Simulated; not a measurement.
# Collinear magnetic orders of La3Ni2O7, part 2 of 2

Does La3Ni2O7 prefer parallel or opposed moments?

Plane-wave spin-polarised DFT; first run at PBEsol with U = 6 eV on Ni d; each input names its own settings.

So far, largest site moment (μB): step 2 (order 1, typed as ferro ++++) 1.44; step 3 (start 2: antiferro +−+−) 1.32.

## Step 4: Order 3, typed as antiferro ++−−

Level of this step: PBEsol with U = 6 eV on Ni d; plane-wave spin-polarised DFT, collinear, default PAW files, self-consistent single point.

The density is converged from the given moments; the state reached depends on that start.

To compare like with like, the orbital state of the lowest run so far is carried over.

input.yaml

```yaml
crystal:
  lattice:
    - [10.259245, -2.72428, 0.0]
    - [10.259245, 2.72428, 0.0]
    - [0.0, 0.0, 5.39283]
  atoms:
    - { symbol: La, position: [0.2466, 0.7534, 0.75] }
    - { symbol: La, position: [0.7534, 0.2466, 0.25] }
    - { symbol: La, position: [0.05896, 0.57876, 0.75] }
    - { symbol: La, position: [0.57876, 0.05896, 0.25] }
    - { symbol: La, position: [0.94104, 0.42124, 0.25] }
    - { symbol: La, position: [0.42124, 0.94104, 0.75] }
    - { symbol: Ni, position: [0.84088, 0.35048, 0.75], spin: 2.0 }
    - { symbol: Ni, position: [0.35048, 0.84088, 0.25], spin: 2.0 }
    - { symbol: Ni, position: [0.15912, 0.64952, 0.25], spin: -2.0 }
    - { symbol: Ni, position: [0.64952, 0.15912, 0.75], spin: -2.0 }
    - { symbol: O, position: [0.9849, 0.4227, 0.75] }
    - { symbol: O, position: [0.4227, 0.9849, 0.25] }
    - { symbol: O, position: [0.0151, 0.5773, 0.25] }
    - { symbol: O, position: [0.5773, 0.0151, 0.75] }
    - { symbol: O, position: [0.08837, 0.08837, 0.5] }
    - { symbol: O, position: [0.91163, 0.91163, 0.0] }
    - { symbol: O, position: [0.91163, 0.91163, 0.5] }
    - { symbol: O, position: [0.08837, 0.08837, 0.0] }
    - { symbol: O, position: [0.60442, 0.60442, 0.0] }
    - { symbol: O, position: [0.39558, 0.39558, 0.5] }
    - { symbol: O, position: [0.39558, 0.39558, 0.0] }
    - { symbol: O, position: [0.60442, 0.60442, 0.5] }
    - { symbol: O, position: [0.7062, 0.2938, 0.75] }
    - { symbol: O, position: [0.2938, 0.7062, 0.25] }
magnetization:
  spin_polarized: true
kpoints:
  mp_grid: { grid: [6, 6, 6] }
hamiltonian:
  xc: pbesol
  hubbard:
    occupation_matrices:
      a6_more:
        matrix:
          - [0.9878, 0.0, 0.0, 0.0132, -0.0045]
          - [0.0, 0.9921, -0.0142, 0.0, 0.0]
          - [0.0, -0.0142, 0.9068, 0.0, 0.0]
          - [0.0132, 0.0, 0.0, 0.9723, 0.0072]
          - [-0.0045, 0.0, 0.0, 0.0072, 0.9925]
      a6_less:
        matrix:
          - [0.7942, 0.0, 0.0, 0.3443, -0.0606]
          - [0.0, 0.9853, -0.0692, 0.0, 0.0]
          - [0.0, -0.0692, 0.2246, 0.0, 0.0]
          - [0.3443, 0.0, 0.0, 0.3973, 0.1041]
          - [-0.0606, 0.0, 0.0, 0.1041, 0.9739]
      a7_more:
        matrix:
          - [0.9878, 0.0, 0.0, 0.0132, 0.0045]
          - [0.0, 0.9921, 0.0142, 0.0, 0.0]
          - [0.0, 0.0142, 0.9068, 0.0, 0.0]
          - [0.0132, 0.0, 0.0, 0.9723, -0.0072]
          - [0.0045, 0.0, 0.0, -0.0072, 0.9925]
      a7_less:
        matrix:
          - [0.7942, 0.0, 0.0, 0.3443, 0.0606]
          - [0.0, 0.9853, 0.0692, 0.0, 0.0]
          - [0.0, 0.0692, 0.2246, 0.0, 0.0]
          - [0.3443, 0.0, 0.0, 0.3973, -0.1041]
          - [0.0606, 0.0, 0.0, -0.1041, 0.9739]
      a8_more:
        matrix:
          - [0.9878, 0.0, 0.0, 0.0132, -0.0045]
          - [0.0, 0.9921, -0.0142, 0.0, 0.0]
          - [0.0, -0.0142, 0.9068, 0.0, 0.0]
          - [0.0132, 0.0, 0.0, 0.9723, 0.0072]
          - [-0.0045, 0.0, 0.0, 0.0072, 0.9925]
      a8_less:
        matrix:
          - [0.7942, 0.0, 0.0, 0.3443, -0.0606]
          - [0.0, 0.9853, -0.0692, 0.0, 0.0]
          - [0.0, -0.0692, 0.2246, 0.0, 0.0]
          - [0.3443, 0.0, 0.0, 0.3973, 0.1041]
          - [-0.0606, 0.0, 0.0, 0.1041, 0.9739]
      a9_more:
        matrix:
          - [0.9878, 0.0, 0.0, 0.0132, 0.0045]
          - [0.0, 0.9921, 0.0142, 0.0, 0.0]
          - [0.0, 0.0142, 0.9068, 0.0, 0.0]
          - [0.0132, 0.0, 0.0, 0.9723, -0.0072]
          - [0.0045, 0.0, 0.0, -0.0072, 0.9925]
      a9_less:
        matrix:
          - [0.7942, 0.0, 0.0, 0.3443, 0.0606]
          - [0.0, 0.9853, 0.0692, 0.0, 0.0]
          - [0.0, 0.0692, 0.2246, 0.0, 0.0]
          - [0.3443, 0.0, 0.0, 0.3973, -0.1041]
          - [0.0606, 0.0, 0.0, -0.1041, 0.9739]
    sites:
      - { site: 6, l: d, u_eff: 6.0, starting_ns: [{ spin: up, occupation_matrix: a6_more }, { spin: down, occupation_matrix: a6_less }] }
      - { site: 7, l: d, u_eff: 6.0, starting_ns: [{ spin: up, occupation_matrix: a7_more }, { spin: down, occupation_matrix: a7_less }] }
      - { site: 8, l: d, u_eff: 6.0, starting_ns: [{ spin: up, occupation_matrix: a8_less }, { spin: down, occupation_matrix: a8_more }] }
      - { site: 9, l: d, u_eff: 6.0, starting_ns: [{ spin: up, occupation_matrix: a9_less }, { spin: down, occupation_matrix: a9_more }] }
scf:
  occupations: { method: fermi_dirac, width: 0.02 }
  lower_state_search: "off"
checkpoint:
  write: ground.run
  compress: false
  write_wavefunctions: false
  write_every: 100000
```

Launch:

```bash
$ dft run input.yaml --threads 32 --pin off --max-ram 143360MiB --backend cuda --events-out ev --progress --plain --runs-dir out
```

Numbers of over 12 decimals in the logs are rounded to 6 here.

Log:

```text
[...]
Crystal: 24 atoms, lattice volume = 301.449 Å³
Basis set: ecut = 420 eV, 5865 PW (Γ)
Bands: 139, of which v1, the nominal top of the filled ones, is band 111 counted from 1 (110 counted from 0)
Symmetry: 4 space group operations
[...]
k-points: 52 of 216 (time reversal used)
[...]
Free energy (F): -68055.423516 eV
[...]
Internal energy: -68055.411471 eV  (E = F + TS)
E sigma→0 (E₀):  -68055.417493 eV
Entropy (-TS):   -0.012045 eV (-0.502 meV/atom)
Fermi energy:    12.469010 eV
[...]
--- Specified on-site occupations, and those of the state reported ---
  electrons in the specified blocks: 32.9072 specified, 32.9721 found
[...]
Occupation matrices written to <dir>
[key lines of the parts left out:]
SCF converged after 23 iterations
Magnetization: 0.0001 μB (111.0000 up, 111.0000 down)
```

Elapsed: 7.8 s, on 1 × NVIDIA GB200 with 32 threads of Arm Neoverse V2, shared host; peak memory 2.1 GiB; 72 s of CPU time.

Site moment by atom:

```
atom  site moment (μB)
 La1              0.00
 La2              0.00
 La3              0.00
 La4              0.00
 La5              0.00
 La6              0.00
 Ni7              1.40
 Ni8              1.40
 Ni9             -1.40
Ni10             -1.40
 O11              0.03
 O12              0.03
 O13             -0.03
 O14             -0.03
 O15             -0.04
 O16              0.04
 O17              0.04
 O18             -0.04
 O19             -0.04
 O20              0.04
 O21              0.04
 O22             -0.04
 O23              0.00
 O24              0.00
```

The run ends antiferromagnetic, with moments up to 1.40 μB, 2.27 meV an atom above the first run in free energy.

## Step 5: Order 4, typed as antiferro +−−+

To compare like with like, the orbital state of the lowest run so far is carried over.

input.yaml: that of step 4 with these lines changed.

```diff
@@ -13,5 +13,5 @@
     - { symbol: Ni, position: [0.84088, 0.35048, 0.75], spin: 2.0 }
-    - { symbol: Ni, position: [0.35048, 0.84088, 0.25], spin: 2.0 }
+    - { symbol: Ni, position: [0.35048, 0.84088, 0.25], spin: -2.0 }
     - { symbol: Ni, position: [0.15912, 0.64952, 0.25], spin: -2.0 }
-    - { symbol: Ni, position: [0.64952, 0.15912, 0.75], spin: -2.0 }
+    - { symbol: Ni, position: [0.64952, 0.15912, 0.75], spin: 2.0 }
     - { symbol: O, position: [0.9849, 0.4227, 0.75] }
@@ -96,5 +96,5 @@
       - { site: 6, l: d, u_eff: 6.0, starting_ns: [{ spin: up, occupation_matrix: a6_more }, { spin: down, occupation_matrix: a6_less }] }
-      - { site: 7, l: d, u_eff: 6.0, starting_ns: [{ spin: up, occupation_matrix: a7_more }, { spin: down, occupation_matrix: a7_less }] }
+      - { site: 7, l: d, u_eff: 6.0, starting_ns: [{ spin: up, occupation_matrix: a7_less }, { spin: down, occupation_matrix: a7_more }] }
       - { site: 8, l: d, u_eff: 6.0, starting_ns: [{ spin: up, occupation_matrix: a8_less }, { spin: down, occupation_matrix: a8_more }] }
-      - { site: 9, l: d, u_eff: 6.0, starting_ns: [{ spin: up, occupation_matrix: a9_less }, { spin: down, occupation_matrix: a9_more }] }
+      - { site: 9, l: d, u_eff: 6.0, starting_ns: [{ spin: up, occupation_matrix: a9_more }, { spin: down, occupation_matrix: a9_less }] }
 scf:
```

Log:

```text
[...]
Crystal: 24 atoms, lattice volume = 301.449 Å³
Basis set: ecut = 420 eV, 5865 PW (Γ)
Bands: 139, of which v1, the nominal top of the filled ones, is band 111 counted from 1 (110 counted from 0)
Symmetry: 4 space group operations
[...]
k-points: 52 of 216 (time reversal used)
[...]
Free energy (F): -68054.605869 eV
[...]
Internal energy: -68054.591864 eV  (E = F + TS)
E sigma→0 (E₀):  -68054.598867 eV
Entropy (-TS):   -0.014006 eV (-0.584 meV/atom)
Fermi energy:    12.341910 eV
[...]
--- Specified on-site occupations, and those of the state reported ---
  electrons in the specified blocks: 32.9072 specified, 33.1140 found
[...]
Occupation matrices written to <dir>
[key lines of the parts left out:]
SCF converged after 27 iterations
Magnetization: 0.0000 μB (111.0000 up, 111.0000 down)
```

Run time: 6.9 s. Hardware: 1 × NVIDIA GB200 with 32 threads; peak memory 2.1 GiB; 74 s of CPU time.

The run ends antiferromagnetic, with moments up to 1.38 μB, 36.3 meV an atom above the first run in free energy.

## Step 6: Order 5, typed as ferri +++−

The shells start from the occupation matrices of the lowest run so far, in the hope that the orders share one orbital state.

input.yaml: that of step 5 with these lines changed.

```diff
@@ -13,5 +13,5 @@
     - { symbol: Ni, position: [0.84088, 0.35048, 0.75], spin: 2.0 }
-    - { symbol: Ni, position: [0.35048, 0.84088, 0.25], spin: -2.0 }
-    - { symbol: Ni, position: [0.15912, 0.64952, 0.25], spin: -2.0 }
-    - { symbol: Ni, position: [0.64952, 0.15912, 0.75], spin: 2.0 }
+    - { symbol: Ni, position: [0.35048, 0.84088, 0.25], spin: 2.0 }
+    - { symbol: Ni, position: [0.15912, 0.64952, 0.25], spin: 2.0 }
+    - { symbol: Ni, position: [0.64952, 0.15912, 0.75], spin: -2.0 }
     - { symbol: O, position: [0.9849, 0.4227, 0.75] }
@@ -96,5 +96,5 @@
       - { site: 6, l: d, u_eff: 6.0, starting_ns: [{ spin: up, occupation_matrix: a6_more }, { spin: down, occupation_matrix: a6_less }] }
-      - { site: 7, l: d, u_eff: 6.0, starting_ns: [{ spin: up, occupation_matrix: a7_less }, { spin: down, occupation_matrix: a7_more }] }
-      - { site: 8, l: d, u_eff: 6.0, starting_ns: [{ spin: up, occupation_matrix: a8_less }, { spin: down, occupation_matrix: a8_more }] }
-      - { site: 9, l: d, u_eff: 6.0, starting_ns: [{ spin: up, occupation_matrix: a9_more }, { spin: down, occupation_matrix: a9_less }] }
+      - { site: 7, l: d, u_eff: 6.0, starting_ns: [{ spin: up, occupation_matrix: a7_more }, { spin: down, occupation_matrix: a7_less }] }
+      - { site: 8, l: d, u_eff: 6.0, starting_ns: [{ spin: up, occupation_matrix: a8_more }, { spin: down, occupation_matrix: a8_less }] }
+      - { site: 9, l: d, u_eff: 6.0, starting_ns: [{ spin: up, occupation_matrix: a9_less }, { spin: down, occupation_matrix: a9_more }] }
 scf:
```

Log:

```text
[...]
Crystal: 24 atoms, lattice volume = 301.449 Å³
Basis set: ecut = 420 eV, 5865 PW (Γ)
Bands: 139, of which v1, the nominal top of the filled ones, is band 111 counted from 1 (110 counted from 0)
Symmetry: 2 space group operations
[...]
k-points: 80 of 216 (time reversal used)
[...]
Free energy (F): -68055.041396 eV
[...]
Internal energy: -68055.028671 eV  (E = F + TS)
E sigma→0 (E₀):  -68055.035034 eV
Entropy (-TS):   -0.012726 eV (-0.530 meV/atom)
Fermi energy:    12.376482 eV
[...]
--- Specified on-site occupations, and those of the state reported ---
  electrons in the specified blocks: 32.9072 specified, 33.0327 found
[...]
Occupation matrices written to <dir>
[key lines of the parts left out:]
SCF converged after 39 iterations
Magnetization: 2.9365 μB (112.4682 up, 109.5318 down)
```

Wall time 16 s (1 × NVIDIA GB200 with 32 threads); peak memory 2.7 GiB.

The run ends ferrimagnetic, with moments up to 1.42 μB, 18.2 meV an atom above the first run in free energy.

## Step 7: Ranking

Lowest of the starts tried; no proof of the ground state. Ranking, by row:

```
   typed order        final state  order kept  energy over the lowest (meV an atom)  energy (meV a magnetic atom)  largest moment (μB)  net moment (μB a cell)  atoms
    ferro ++++      ferromagnetic         yes                                     0                             0                1.441                       6     24
antiferro ++--  antiferromagnetic         yes                                 2.268                         13.61                  1.4                       0     24
    ferri +++-      ferrimagnetic         yes                                 18.19                         109.1                1.424                   2.937     24
antiferro +--+  antiferromagnetic         yes                                 36.34                           218                 1.38                       0     24
antiferro +-+-  antiferromagnetic         yes                                 36.52                         219.1                1.322                       0     24
```

## Step 8: Against a Heisenberg model

Couplings from a run on the lowest state (constrained moments), the nearest shells, then any above a tenth of the largest J:

```
 pair  distance (Å)  mean J (meV)  range within the shell (meV)
Ni–Ni          3.80          18.6                             0
Ni–Ni          3.87          18.2                             0
Ni–Ni          3.93        -0.487                             0
Ni–Ni          5.39         0.178                             0
Ni–Ni          5.45        -0.293                             0
Ni–Ni          5.46         0.302                             0
Ni–Ni          5.51         0.550                             0
Ni–Ni          6.67        0.0617                             0
Ni–Ni          7.67         -2.23                             0
```

With E = −Σ J e·e over ordered pairs, summed pair by pair out to 9.50 Å, the orders cost (meV a magnetic atom):

```
   typed order  self-consistent  from the couplings
    ferro ++++              0.0                 0.0
antiferro ++--             13.6                 3.5
    ferri +++-            109.1                76.0
antiferro +--+            218.0               152.1
antiferro +-+-            219.1               148.3
```

## Step 9: What came out

```
lowest state found                : ferromagnetic (typed ferro ++++)
largest site moment in that state : 1.44 μB
net moment a cell in that state   : 6 μB
next state                        : antiferromagnetic, 13.6 meV a magnetic atom higher
```

**Reading.** Of the runs that finished, the ferromagnetic state from the start «ferro ++++» lies lowest, with moments up to 1.44 μB, 14 meV a magnetic atom below the next, an antiferromagnetic state. The couplings rank the orders otherwise than the self-consistent runs; why was not tested.

Caveats: Only free energies at a smearing of 0.02 eV are compared; with states at the Fermi level the differences shift at zero width. Only 5 distinct collinear end states were compared; further patterns, canted and longer-period orders are not in the ranking. The cell is a database entry; whether it is the phase that this substance takes at low temperature was not checked, so the results belong to this structure alone.

[Logs and program files are shortened in this print: banners, set-up blocks, solver, clock and traceback lines can be left out without a mark of their own.]

[Logs are printed without paths, hosts, clocks, repeated set-up lines and the standing remarks that a program may print on its own settings, such as how far it seeks lower states.]

[Hosts, paths, dates, database ids (printed as entryN), source tags and the programs' standing remarks are cut or masked in the printed files.]

[Where a cell is said to come from a database of computed structures, the database is the Materials Project.]
